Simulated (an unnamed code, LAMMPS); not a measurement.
**What do other settings change for glassy NaFeSi2O6 (120 atoms)?**

Density of this cell: 2.76 g/cm³. The cell holds 120 atoms: 12 Fe, 12 Na, 72 O and 24 Si. Its edges and angles: a = 11.856 Å, b = 11.856 Å, c = 11.856 Å, α = 90.0°, β = 90.0°, γ = 90.0°. 120 atoms (12 Fe, 12 Na, 72 O, 24 Si) placed at random at 2.76 g/cm³, melted at 4500 K for 20 ps at fixed volume with the Morse and Coulomb pair potential with partial charges (Pedone, Malavasi, Menziani, Cormack and Segre, J. Phys. Chem. B 110, 11780 (2006)). Quenched from 4500 K to 300 K at 10 K/ps and fixed volume, held 5 ps.

Geometry: as built.

Reference run: Kohn-Sham DFT, PBE, PAW (set soft_2), plane waves (unnamed code), cutoff 420 eV, Γ point, gaussian smearing of 0.05 eV, spin polarised, started with 6 moments up and 6 down in a pattern of our own, ending at 0.0 μB in the cell.

- r.m.s. force component: 1.234 eV/Å
- pressure: 2.336 GPa
- gap (highest filled to lowest empty level): 0.2505 eV
- SCF cycles: 26
- time: 3.1 min on 4 threads of Arm Neoverse V1, shared host

**Question.** The same geometry is run again with each of these changes. How far do the results move, and how long does each run take?
- functional PBEsol
- cutoff 200 eV
- cutoff 250 eV

Each row is set against the plane-wave reference (Kohn-Sham DFT, PBE, PAW (set soft_2), plane waves; r.m.s. force component 1.23 eV/Å). Energies are set beside the reference only for runs with its functional, potentials and electron count. The program adds a Pulay correction for the finite basis to its stress, so pressure follows the cutoff otherwise than in a code without one. Times are for 4 threads of Arm Neoverse V1, shared host. The reference's time includes grids, which some other runs skip.

| run | Δ force, r.m.s. (meV/Å) | share of r.m.s. force (%) | Δ energy (meV/atom) | Δ pressure (GPa) | Δ gap (eV) | cycles | time | host memory (GiB) | moment (μB) |
| --- | --- | --- | --- | --- | --- | --- | --- | --- | --- |
| reference | - | - | - | - | - | 26 | 3.1 min | 4.5 | 0.0 |
| functional PBEsol | 68.1 | 5.52 | - | -3.01 | -0.0054 | 27 | 2.9 min | 4.5 | 0.0 |
| cutoff 200 eV | 599 | 48.5 | 5604 | 3.01 | -0.133 | 37 | 86 s | 1.9 | 0.0 |
| cutoff 250 eV | 196 | 15.9 | 1430 | 0.915 | 0.0351 | 26 | 1.7 min | 2.4 | 0.0 |

The change to functional PBEsol moves the forces by 68 meV/Å r.m.s. (5.5 %). Among numerical settings the force difference runs from 196 meV/Å (cutoff 250 eV) to 599 meV/Å (cutoff 200 eV). In the spin-polarised runs the search for a state of lower energy was switched off. The run was spin polarised, started with 6 moments up and 6 down in a pattern of our own, ending at 0.0 μB in the cell; that starting order needn't be the real material's, and it bears on forces, charges and levels. Without a Hubbard term or exact exchange, open shells on Fe are likely too delocalised.

[Hosts, paths, dates, database ids (printed as entryN), source tags and the programs' standing remarks are cut or masked in the printed files.]
